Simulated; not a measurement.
# Meshes and cutoff for the phonons of AlN (Fm-3m), part 2 of 2

Aim: how dense must the meshes and how high the cutoff be for the phonons of AlN (Fm-3m)?

DFT LDA, scalar-relativistic, plane waves, PAW; PAW set soft_1.

So far. Step 11 (Another k mesh, q mesh 2×2×2): The highest optical mode at the zone centre (no LO-TO term) is 478.1 cm⁻¹, +0.0 cm⁻¹ against the base run. Step 12 (Another k mesh, k-mesh 18×18×18, q mesh 2×2×2): The highest optical mode at the zone centre (no LO-TO term) is 478.1 cm⁻¹, -0.0 cm⁻¹ against the base run. The relaxed cell has a = 4.010 Å (conventional setting).

**13. The series together (continued)**

The runs together, line C_V. The C_V, 8×8×8 = 12×12×12 = 18×18×18 by temperature:

| temperature (K) | C_V, 8×8×8 = 12×12×12 = 18×18×18 (J/mol-atom/K) |
| --- | --- |
| 0 | 0 |
| 50 | 0.217 |
| 100 | 2.48 |
| 150 | 6.44 |
| 200 | 10.3 |
| 250 | 13.5 |
| 300 | 15.9 |
| 350 | 17.8 |
| 400 | 19.1 |
| 450 | 20.1 |
| 500 | 20.9 |
| 550 | 21.5 |
| 600 | 22.0 |
| 650 | 22.4 |
| 700 | 22.7 |
| 750 | 23.0 |
| 800 | 23.2 |
| 850 | 23.4 |
| 900 | 23.6 |
| 950 | 23.7 |
| 1000 | 23.8 |

**14. Another cutoff, cutoff 170 eV, q mesh 2×2×2**

The cutoff is set to 170 eV on a small fixed q mesh.

input.yaml reads:

```yaml
crystal:
  lattice:
    - [0.0, 2.0050964203, 2.0050964203]
    - [2.0050964203, 0.0, 2.0050964203]
    - [2.0050964203, 2.0050964203, 0.0]
  atoms:
    - { symbol: Al, position: [0.5, 0.5, 0.5] }
    - { symbol: "N", position: [0.0, 0.0, 0.0] }
kpoints:
  mp_grid: { grid: [12, 12, 12] }
hamiltonian:
  xc: lda
  pseudopotentials: { kind: paw, paw: { folder: soft_1 }, xc_functional: pbe }
scf:
  occupations: { method: fixed }
output:
  eigenvalues: true
phonons:
  method: dfpt
  qmesh: [2, 2, 2]
  temperatures: { t_max: 1000, t_step: 50 }
  qpath:
    path:
      - [[0.0, 0.0, 0.0], [0.5, 0.0, 0.5], [0.625, 0.25, 0.625]]
      - [[0.375, 0.375, 0.75], [0.0, 0.0, 0.0], [0.5, 0.5, 0.5], [0.5, 0.25, 0.75], [0.5, 0.0, 0.5]]
    npoints: 10
basis:
  ecutwfc: 170
```

On the command line:

```
$ dft run input.yaml --threads 4 --pin off --max-ram 10240MiB --backend cpu --events-out ev --progress --plain --runs-dir out
```

The job ended after 4.3 s (4 threads of Arm Neoverse V1, shared host; peak memory 0.39 GiB).

The run finished; it serves as a test, and its numbers are not taken as the result.

**15. Another cutoff, cutoff 230 eV, q mesh 2×2×2**

The cutoff is set to 230 eV on a small fixed q mesh.

Edit input.yaml of step 14 so:

```diff
@@ -27,2 +27,2 @@
 basis:
-  ecutwfc: 170
+  ecutwfc: 230
```

The job ended after 5 s (4 threads; peak memory 0.42 GiB; 16 s of CPU time).

The run finished; it serves as a test, and its numbers are not taken as the result.

**16. Another cutoff, cutoff 290 eV, q mesh 2×2×2**

The cutoff is set to 290 eV on a small fixed q mesh.

Edit input.yaml of step 15 so:

```diff
@@ -27,2 +27,2 @@
 basis:
-  ecutwfc: 230
+  ecutwfc: 290
```

The job ended after 6.1 s (4 threads; peak memory 0.39 GiB; 21 s of CPU time).

The run finished; it serves as a test, and its numbers are not taken as the result.

**17. Another cutoff, cutoff 360 eV, q mesh 2×2×2**

The cutoff is set to 360 eV on a small fixed q mesh.

Edit input.yaml of step 16 so:

```diff
@@ -27,2 +27,2 @@
 basis:
-  ecutwfc: 290
+  ecutwfc: 360
```

It took 7.5 s on 4 threads; peak memory 0.41 GiB; 26 s of CPU time.

Frequencies (cm⁻¹) solved at each irreducible wavevector; negative means imaginary. Frequencies by wavevector, by row:

| q in reciprocal lattice units | star | mode 1 | mode 2 | mode 3 | mode 4 | mode 5 | mode 6 |
| --- | --- | --- | --- | --- | --- | --- | --- |
| 0 0 0 | 1 | 0 | 0 | 0 | 475 | 475 | 475 |
| 0 0 -0.5 | 4 | 309 | 309 | 457.9 | 457.9 | 687.6 | 763.3 |
| 0 -0.5 -0.5 | 3 | 333.6 | 333.6 | 475.1 | 579.6 | 579.6 | 730.9 |

The highest optical mode at the zone centre (no LO-TO term) is 475.0 cm⁻¹, -3.1 cm⁻¹ against the base run.

**18. Another cutoff, cutoff 550 eV, q mesh 2×2×2**

The cutoff is set to 550 eV on a small fixed q mesh.

Edit input.yaml of step 17 so:

```diff
@@ -27,2 +27,2 @@
 basis:
-  ecutwfc: 360
+  ecutwfc: 550
```

It took 11 s on 4 threads; peak memory 0.47 GiB; 40 s of CPU time.

Frequencies (cm⁻¹) solved at each irreducible wavevector; negative means imaginary. Frequencies by wavevector, by row:

| q in reciprocal lattice units | star | mode 1 | mode 2 | mode 3 | mode 4 | mode 5 | mode 6 |
| --- | --- | --- | --- | --- | --- | --- | --- |
| 0 0 0 | 1 | 0 | 0 | 0 | 478.2 | 478.2 | 478.2 |
| 0 0 -0.5 | 4 | 310.8 | 310.8 | 459.6 | 459.6 | 688.4 | 763.7 |
| 0 -0.5 -0.5 | 3 | 334.2 | 334.2 | 476.2 | 581.1 | 581.1 | 731.2 |

The highest optical mode at the zone centre (no LO-TO term) is 478.2 cm⁻¹, +0.1 cm⁻¹ against the base run.

**19. Summary of results**

| Property | Result |
| --- | --- |
| mean frequency, q mesh 2×2×2 | 494 cm⁻¹ |
| mean frequency, q mesh 3×3×3 | 498 cm⁻¹ |
| mean frequency, q mesh 6×6×6 | 500 cm⁻¹ |
| highest optical mode at the zone centre (no LO-TO term), k-mesh 4×4×4 | 474 cm⁻¹ |
| highest optical mode at the zone centre (no LO-TO term), k-mesh 6×6×6 | 478 cm⁻¹ |
| highest optical mode at the zone centre (no LO-TO term), k-mesh 8×8×8 | 478 cm⁻¹ |
| highest optical mode at the zone centre (no LO-TO term), k-mesh 12×12×12 | 478 cm⁻¹ |
| highest optical mode at the zone centre (no LO-TO term), k-mesh 18×18×18 | 478 cm⁻¹ |
| highest optical mode at the zone centre (no LO-TO term), cutoff 170 eV | 487 cm⁻¹ |
| highest optical mode at the zone centre (no LO-TO term), cutoff 230 eV | 567 cm⁻¹ |
| highest optical mode at the zone centre (no LO-TO term), cutoff 290 eV | 481 cm⁻¹ |
| highest optical mode at the zone centre (no LO-TO term), cutoff 360 eV | 475 cm⁻¹ |
| highest optical mode at the zone centre (no LO-TO term), cutoff 550 eV | 478 cm⁻¹ |

**Reading.** Over the whole q mesh series, coarse runs included, the mean frequency runs from 494.0 to 499.5 cm⁻¹; from 3×3×3 on it stays within 1.6 cm⁻¹ of the finest run (6×6×6), against a tolerance of 5.0. Over the whole k mesh series, coarse runs included, the lowest mode on the q mesh (acoustic modes at Γ apart) runs from 310.8 to 311.0 cm⁻¹; from 6×6×6 on all solved modes stay within 2.2 cm⁻¹ of the finest run (18×18×18), against a tolerance of 7.6. Over the whole cutoff series, coarse runs included, the lowest mode on the q mesh (acoustic modes at Γ apart) runs from 264.6 to 345.9 cm⁻¹; from 360 eV on all solved modes stay within 3.2 cm⁻¹ of the finest run (550 eV), against a tolerance of 7.6. All runs share the cell relaxed at the base settings, which is not exactly at rest under another k mesh or cutoff. The PAW files were made for PBE and serve the other functionals too. These are harmonic frequencies at zero temperature: anharmonic shifts, linewidths and thermal expansion are left out.

[Logs are printed without paths, hosts, clocks, repeated set-up lines and the standing remarks that a program may print on its own settings, such as how far it seeks lower states.]

[Hosts, paths, dates, database ids (printed as entryN), source tags and the programs' standing remarks are cut or masked in the printed files.]
